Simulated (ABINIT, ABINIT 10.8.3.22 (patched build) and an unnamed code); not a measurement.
# BP (F-43m): one GW calculation in two programs

At matched settings, how closely do two programs agree for BP (F-43m)?

Program: ABINIT 10.8.3.22 (patched build) and the unnamed code. Level of theory: PBE and many-body steps on it, plane waves. Results are calculated unless marked as measured.

### 1. The starting structure

The structure is cubic, space group F-43m (No. 216). The conventional cell has a = 4.538 Å, b = 4.538 Å, c = 4.538 Å, α = 90.00°, β = 90.00°, γ = 90.00°. Nearest to B lie 4 P at 1.97 Å. Nearest to P lie 4 B at 1.97 Å. Farther neighbours are not listed.

The cell and positions come from the Crystallography Open Database and are kept as given unless a step says otherwise.

### 2. Empty states on the mesh, 6×6×6 mesh, 61 bands

This step: ABINIT 10.8.3.22 (patched build); DFT, PBE, plane waves, norm-conserving pseudopotentials.

The sums over transitions need many empty states on a uniform mesh; this step solves for them.

run.abi reads:

```
acell 3*1.0 Angstrom
rprim 
  0.000000000000 2.269000000000 2.269000000000
  2.269000000000 0.000000000000 2.269000000000
  2.269000000000 2.269000000000 0.000000000000
ntypat 2
znucl 5 15
natom 2
typat 1 2
xred 
  0.000000000000 0.000000000000 0.000000000000
  0.250000000000 0.250000000000 0.250000000000
pp_dirpath "pseudos"
pseudos "B.upf, P.upf"
ecut 34
ngkpt 6 6 6
nshiftk 1
shiftk 0 0 0
kptopt 1
chksymbreak 0
iscf -2
irdden 1
istwfk *1
nband 61
nbdbuf 4
tolwfr 1e-09
nstep 60
prtvol 0
indata_prefix "in"
outdata_prefix "out"
tmpdata_prefix "tmp"
```

Launch:

```sh
$ abinit run.abi > log
```

Numbers of over 12 decimals in the logs are rounded to 6 here.

Output:

```text
.Version 10.8.3.22 of ABINIT. v10.8.2 released Aug 2026.

 Symmetries : space group F-4 3 m (#216); Bravais cF (face-center cubic)
[... echo of the input left out ...]
== DATASET  1 ==================================================================
-   mpi_nproc: 1, omp_nthreads: -1 (-1 if OMP is not activated)

--- !DatasetInfo
iteration_state: {dtset: 1, }
dimensions: {natom: 2, nkpt: 16, mband: 61, nsppol: 1, nspinor: 1, nspden: 1, mpw: 1524, }
cutoff_energies: {ecut:  34.0, pawecutdg:  -1.0, }
[...]
2.65939    2.68418    2.68418    2.68418    2.68597    2.68597    2.68597    2.72732
   2.72732    2.72732    2.92373    2.92373    2.92373    2.97434    3.02932    3.02932
   3.02932    3.19846    3.36903    3.72749    3.72821
 prteigrs : prtvol=0 or 1, do not print more k-points.

== END DATASET(S) ==============================================================
================================================================================

 -outvars: echo values of variables after computation  --------
            nband          61
             nkpt          16
          spgroup         216
 [... the other variables as echoed above ...]

 Calculation completed.
```

Wall time 21 s (1 MPI rank of Arm Neoverse V2, shared host); peak memory 0.08 GiB.

Numbers from this step:

```
gap                                                           : 1.347 eV
k of the valence top                                          : 0, 0, 0
k of the conduction bottom                                    : 0.5, 0.5, 0
least direct gap                                              : 3.407 eV
k points computed                                             : 16
lowest point of the top converged band, above the valence top : 75.1663 eV
```

On this mesh the gap is 1.347 eV.

The density comes from a self-consistent run that is not shown.

### 3. Screening, 6×6×6 mesh, 25 bands, screening to 114.3 eV

The RPA dielectric matrix is built and inverted for each q.

This step: RPA screening on PBE, plane waves, norm-conserving pseudopotentials.

Changes to run.abi since step 2:

```diff
@@ -20,10 +20,11 @@
 chksymbreak 0
-iscf -2
-irdden 1
 istwfk *1
-nband 61
-nbdbuf 4
-tolwfr 1e-09
-nstep 60
-prtvol 0
+occopt 1
+irdwfk 1
+optdriver 3
+nband 25
+ecuteps 4.2
+inclvkb 2
+awtr 1
+symchi 1
 indata_prefix "in"
```

Launch:

```sh
$ abinit run.abi > log
```

Output:

```text
.Version 10.8.3.22 of ABINIT. v10.8.2 released Aug 2026.

 Symmetries : space group F-4 3 m (#216); Bravais cF (face-center cubic)
[... echo of the input left out ...]
== DATASET  1 ==================================================================
-   mpi_nproc: 1, omp_nthreads: -1 (-1 if OMP is not activated)

--- !DatasetInfo
iteration_state: {dtset: 1, }
dimensions: {natom: 2, nkpt: 16, mband: 25, nsppol: 1, nspinor: 1, nspden: 1, mpw: 1524, }
cutoff_energies: {ecut:  34.0, pawecutdg:  -1.0, }
electrons: {nelect:   8.00000000E+00, charge:   0.00000000E+00, occopt:   1.00000000E+00, tsmear:   1.00000000E-02, }

 SCREENING: Calculation of the susceptibility and dielectric matrices

 Based on a program developped by R.W. Godby, V. Olevano, G. Onida, and L. Reining.
 Incorporated in ABINIT by V. Olevano, G.-M. Rignanese, and M. Torrent.
.Using double precision arithmetic ; gwpc =  8

[... cell and pseudopotentials left out ...]
--------------------------------------------------------------------------------

 ==== K-mesh for the wavefunctions ====
 Number of points in the irreducible wedge :    16
[... list of points left out ...]
 Together with 24 symmetry operations and time-reversal symmetry
 yields   216 points in the full Brillouin Zone.

 ==== Q-mesh for the screening function ====
 Number of points in the irreducible wedge :    16
[... list of points left out ...]
 Together with 24 symmetry operations and time-reversal symmetry
 yields   216 points in the full Brillouin Zone.

 setmesh: FFT mesh size selected  =    24x   24x   24
          total number of points  =        13824

 vcoul_init : cutoff-mode = AUXILIARY_FUNCTION
 q-points for optical limit:   1
     1)      0.000010    0.000020    0.000030

- screening: taking advantage of time-reversal symmetry
- Maximum band index for partially occupied states nbvw = 4
- Remaining bands to be divided among processors   nbcw = 21
- Number of bands treated by each node ~21

 Number of electrons calculated from density =    8.0000; Expected =    8.0000
 average of density, n =  0.050741
 r_s =    1.6757
 omega_plasma =   21.7288 [eV]

 calculating chi0 at frequencies [eV] :
  1    0.000000E+00    0.000000E+00
  2    0.000000E+00    2.172879E+01

--------------------------------------------------------------------------------
  q-point number  1        q = ( 0.000000, 0.000000, 0.000000) [r.l.u.]
--------------------------------------------------------------------------------
[... chi0 elements left out ...]
 For q-point:  0.000010 0.000020 0.000030
  dielectric constant =   9.7275
  dielectric constant without local fields =  10.6448

  Average fulfillment of the sum rule on Im[epsilon] for q-point    1 :     54.66  [%]
[... wings left out ...]
  q-point number  2        q = ( 0.166667, 0.000000, 0.000000) [r.l.u.]
--------------------------------------------------------------------------------
[... chi0 elements left out ...]
  Average fulfillment of the sum rule on Im[epsilon] for q-point    2 :     84.65  [%]

 [... 14 further q-points ...]
```

Elapsed: 16 s, on 1 MPI rank; peak memory 0.16 GiB.

This step gave:

| Quantity | Value |
| --- | --- |
| ε∞ with local fields, on this mesh, along the program's q direction | 9.727 |
| the same without local fields | 10.64 |
| plasma frequency | 21.73 eV |
| plane waves in the screening matrix | 59 |

Local fields lower ε∞ by 9 %.

### 4. ABINIT, norm-conserving, Godby-Needs plasmon pole

The self-energy is evaluated for the states that the input lists, and the levels follow from it, in one-shot runs by the linearised quasiparticle equation.

This step: G0W0 on PBE, plane waves, norm-conserving pseudopotentials.

Changes to run.abi since step 3:

```diff
@@ -23,8 +23,17 @@
 irdwfk 1
-optdriver 3
+optdriver 4
 nband 25
+gwcalctyp 0
+ecutsigx 34
+symsigma 1
+nkptgw 2
+kptgw 
+  0.0000000000 0.0000000000 0.0000000000
+  0.5000000000 0.5000000000 0.0000000000
+bdgw 
+  2 7
+  3 6
 ecuteps 4.2
-inclvkb 2
-awtr 1
-symchi 1
+irdscr 1
+ppmodel 1
 indata_prefix "in"
```

Launch:

```sh
$ abinit run.abi > log
```

Output:

```text
.Version 10.8.3.22 of ABINIT. v10.8.2 released Aug 2026.

 Symmetries : space group F-4 3 m (#216); Bravais cF (face-center cubic)
[... echo of the input left out ...]
== DATASET  1 ==================================================================
-   mpi_nproc: 1, omp_nthreads: -1 (-1 if OMP is not activated)

--- !DatasetInfo
iteration_state: {dtset: 1, }
dimensions: {natom: 2, nkpt: 16, mband: 25, nsppol: 1, nspinor: 1, nspden: 1, mpw: 1524, }
cutoff_energies: {ecut:  34.0, pawecutdg:  -1.0, }
electrons: {nelect:   8.00000000E+00, charge:   0.00000000E+00, occopt:   1.00000000E+00, tsmear:   1.00000000E-02, }

 SIGMA: Calculation of the GW corrections

 Based on a program developped by R.W. Godby, V. Olevano, G. Onida, and L. Reining.
 Incorporated in ABINIT by V. Olevano, G.-M. Rignanese, and M. Torrent.
.Using double precision arithmetic ; gwpc =  8

[... cell and pseudopotentials left out ...]
--------------------------------------------------------------------------------

 ==== K-mesh for the wavefunctions ====
 Number of points in the irreducible wedge :    16
[... list of points left out ...]
 Together with 24 symmetry operations and time-reversal symmetry
 yields   216 points in the full Brillouin Zone.

 ==== Q-mesh for screening function ====
 Number of points in the irreducible wedge :    16
[... list of points left out ...]
 Together with 24 symmetry operations and time-reversal symmetry
 yields   216 points in the full Brillouin Zone.

 vcoul_init : cutoff-mode = AUXILIARY_FUNCTION
 q-points for optical limit:   1
     1)      0.000010    0.000020    0.000030
 setmesh: FFT mesh size selected  =    32x   32x   32
          total number of points  =        32768

 Number of electrons calculated from density =    8.0000; Expected =    8.0000
 average of density, n =  0.050741
 r_s =    1.6757
 omega_plasma =   21.7288 [eV]

 === KS Band Gaps ===
  >>>> For spin  1
   Minimum direct gap =   3.4068 [eV], located at k-point      :   0.0000  0.0000  0.0000
   Fundamental gap    =   1.3473 [eV], Top of valence bands at :   0.0000  0.0000  0.0000
                                       Bottom of conduction at :   0.5000  0.5000  0.0000
 SIGMA fundamental parameters:
 PLASMON POLE MODEL  1
 number of plane-waves for SigmaX                 1459
 number of plane-waves for SigmaC and W             59
 number of plane-waves for wavefunctions          1459
 number of bands                                    25
 number of independent spin polarizations            1
 number of spinorial components                      1
 number of k-points in IBZ                          16
 number of q-points in IBZ                          16
 number of symmetry operations                      24
 number of k-points in BZ                          216
 number of q-points in BZ                          216
 number of frequencies for dSigma/dE                 9
 frequency step for dSigma/dE [eV]                0.25
 number of omega for Sigma on real axis              0
 max omega for Sigma on real axis  [eV]           0.00
 zcut for avoiding poles [eV]                     0.10

 EPSILON^-1 parameters (SCR file):
 dimension of the eps^-1 matrix on file             59
 dimension of the eps^-1 matrix used                59
 number of plane-waves for wavefunctions          1459
 number of bands                                    25
 number of q-points in IBZ                          16
 number of frequencies                               2
 number of real frequencies                          1
 number of imag frequencies                          1

 matrix elements of self-energy operator (all in [eV])

 Perturbative Calculation

--- !SelfEnergy_ee
iteration_state: {dtset: 1, }
kpoint     : [   0.000,    0.000,    0.000, ]
spin       : 1
KS_gap     :    3.407
QP_gap     :    4.234
Delta_QP_KS:    0.827
data: !SigmaeeData |
     Band     E0 <VxcDFT>   SigX SigC(E0)      Z dSigC/dE  Sig(E)    E-E0       E
        2   7.266 -13.300 -15.048   1.667   0.797  -0.255 -13.364  -0.065   7.201
        3   7.266 -13.300 -15.048   1.667   0.797  -0.255 -13.364  -0.065   7.201
        4   7.266 -13.300 -15.048   1.667   0.797  -0.255 -13.364  -0.065   7.201
        5  10.672 -12.025  -7.238  -3.832   0.798  -0.253 -11.262   0.763  11.435
        6  10.672 -12.025  -7.238  -3.832   0.798  -0.253 -11.262   0.763  11.435
        7  10.672 -12.025  -7.238  -3.832   0.798  -0.253 -11.262   0.763  11.435

--- !SelfEnergy_ee
iteration_state: {dtset: 1, }
kpoint     : [   0.500,    0.500,    0.000, ]
spin       : 1
KS_gap     :    5.461
QP_gap     :    6.336
Delta_QP_KS:    0.875
data: !SigmaeeData |
     Band     E0 <VxcDFT>   SigX SigC(E0)      Z dSigC/dE  Sig(E)    E-E0       E
        3   3.152 -12.497 -15.992   3.030   0.776  -0.288 -12.858  -0.361   2.791
        4   3.152 -12.497 -15.992   3.030   0.776  -0.288 -12.858  -0.361   2.791
        5   8.613 -10.826  -6.523  -3.667   0.809  -0.237 -10.312   0.514   9.127
        6   8.933 -10.680  -6.271  -3.703   0.814  -0.229 -10.106   0.574   9.507

== END DATASET(S) ==============================================================
================================================================================

 -outvars: echo values of variables after computation  --------
           etotal      0.0000000000E+00
            nband          25
             nkpt          16
          spgroup         216
 [... the other variables as echoed above ...]

 Calculation completed.
```

The job ended after 2.9 s (1 MPI rank; peak memory 0.16 GiB).

Numbers from this step:

| Property | Result |
| --- | --- |
| G0W0 gap on the points computed | 1.926 eV |
| starting gap on the mesh | 1.347 eV |
| k of the valence top | 0, 0, 0 |
| k of the conduction bottom | 0.5, 0.5, 0 |
| Z at the valence top | 0.797 |
| Z at the conduction bottom | 0.809 |
| least direct G0W0 gap on the computed points | 4.234 eV |

The gap on the mesh goes from 1.35 eV to 1.93 eV, a correction of +0.58 eV.

### 5. Screening, 6×6×6 mesh, 25 bands, screening to 114.3 eV

This step: RPA screening on PBE, plane waves, norm-conserving pseudopotentials.

Changes to run.abi since step 4:

```diff
@@ -23,17 +23,14 @@
 irdwfk 1
-optdriver 4
+optdriver 3
 nband 25
-gwcalctyp 0
-ecutsigx 34
-symsigma 1
-nkptgw 2
-kptgw 
-  0.0000000000 0.0000000000 0.0000000000
-  0.5000000000 0.5000000000 0.0000000000
-bdgw 
-  2 7
-  3 6
 ecuteps 4.2
-irdscr 1
-ppmodel 1
+inclvkb 2
+awtr 1
+symchi 1
+gwcalctyp 2
+nfreqre 16
+freqremax 40 eV
+nfreqim 8
+spmeth 1
+nomegasf 120
 indata_prefix "in"
```

Launch:

```sh
$ abinit run.abi > log
```

Output:

```text
.Version 10.8.3.22 of ABINIT. v10.8.2 released Aug 2026.

 Symmetries : space group F-4 3 m (#216); Bravais cF (face-center cubic)
[... echo of the input left out ...]
== DATASET  1 ==================================================================
-   mpi_nproc: 1, omp_nthreads: -1 (-1 if OMP is not activated)

--- !DatasetInfo
iteration_state: {dtset: 1, }
dimensions: {natom: 2, nkpt: 16, mband: 25, nsppol: 1, nspinor: 1, nspden: 1, mpw: 1524, }
cutoff_energies: {ecut:  34.0, pawecutdg:  -1.0, }
electrons: {nelect:   8.00000000E+00, charge:   0.00000000E+00, occopt:   1.00000000E+00, tsmear:   1.00000000E-02, }

 SCREENING: Calculation of the susceptibility and dielectric matrices

 Based on a program developped by R.W. Godby, V. Olevano, G. Onida, and L. Reining.
 Incorporated in ABINIT by V. Olevano, G.-M. Rignanese, and M. Torrent.
.Using double precision arithmetic ; gwpc =  8

[... cell and pseudopotentials left out ...]
--------------------------------------------------------------------------------

 ==== K-mesh for the wavefunctions ====
 Number of points in the irreducible wedge :    16
[... list of points left out ...]
 Together with 24 symmetry operations and time-reversal symmetry
 yields   216 points in the full Brillouin Zone.

 ==== Q-mesh for the screening function ====
 Number of points in the irreducible wedge :    16
[... list of points left out ...]
 Together with 24 symmetry operations and time-reversal symmetry
 yields   216 points in the full Brillouin Zone.

 setmesh: FFT mesh size selected  =    24x   24x   24
          total number of points  =        13824

 vcoul_init : cutoff-mode = AUXILIARY_FUNCTION
 q-points for optical limit:   1
     1)      0.000010    0.000020    0.000030

- screening: taking advantage of time-reversal symmetry
- Maximum band index for partially occupied states nbvw = 4
- Remaining bands to be divided among processors   nbcw = 21
- Number of bands treated by each node ~21

 Number of electrons calculated from density =    8.0000; Expected =    8.0000
 average of density, n =  0.050741
 r_s =    1.6757
 omega_plasma =   21.7288 [eV]

 calculating chi0 at frequencies [eV] :
  1    0.000000E+00    0.000000E+00
  2    2.666667E+00    0.000000E+00
  3    5.333333E+00    0.000000E+00
[...]
23    0.000000E+00    5.533945E+01
 24    0.000000E+00    7.791854E+01

--------------------------------------------------------------------------------
  q-point number  1        q = ( 0.000000, 0.000000, 0.000000) [r.l.u.]
--------------------------------------------------------------------------------
[... chi0 elements left out ...]
  [... further frequencies ...]

 No. of calculated frequencies >  15, stop printing
 For q-point:  0.000010 0.000020 0.000030
  dielectric constant =   9.7483
  dielectric constant without local fields =  10.6687

  Average fulfillment of the sum rule on Im[epsilon] for q-point    1 :     54.66  [%]
[... wings left out ...]
  q-point number  2        q = ( 0.166667, 0.000000, 0.000000) [r.l.u.]
--------------------------------------------------------------------------------
[... chi0 elements left out ...]
  [... further frequencies ...]

 No. of calculated frequencies >  15, stop printing
  Average fulfillment of the sum rule on Im[epsilon] for q-point    2 :     84.65  [%]

 [... 14 further q-points ...]
```

It took 18 s on 1 MPI rank; peak memory 0.17 GiB.

Numbers from this step:

```
ε∞ with local fields, on this mesh, along the program's q direction : 9.748
the same without local fields                                       : 10.67
plasma frequency                                                    : 21.73 eV
plane waves in the screening matrix                                 : 59
```

(Continued in part 2 of 2.)

[Paths, hosts, dates, memory and timing lines, banners, echoed tables and standing remarks are left out of the program output.]

[Logs are printed without paths, hosts, clocks, repeated set-up lines and the standing remarks that a program may print on its own settings, such as how far it seeks lower states.]

[Runs of the session that timed out or met a known fault of the program may be left out.]

[Hosts, paths, dates, database ids (printed as entryN), source tags and the programs' standing remarks are cut or masked in the printed files.]

[G0W0 gaps are taken among the corrected bands and points alone; a level outside them can change the order at an edge.]

[Where the unnamed code stands beside ABINIT at settings called matched, ABINIT's density can come from a denser mesh and the files from another edition; pairs whose starting gaps differed by over 0.03 eV were left out, so agreement reads better than it is.]
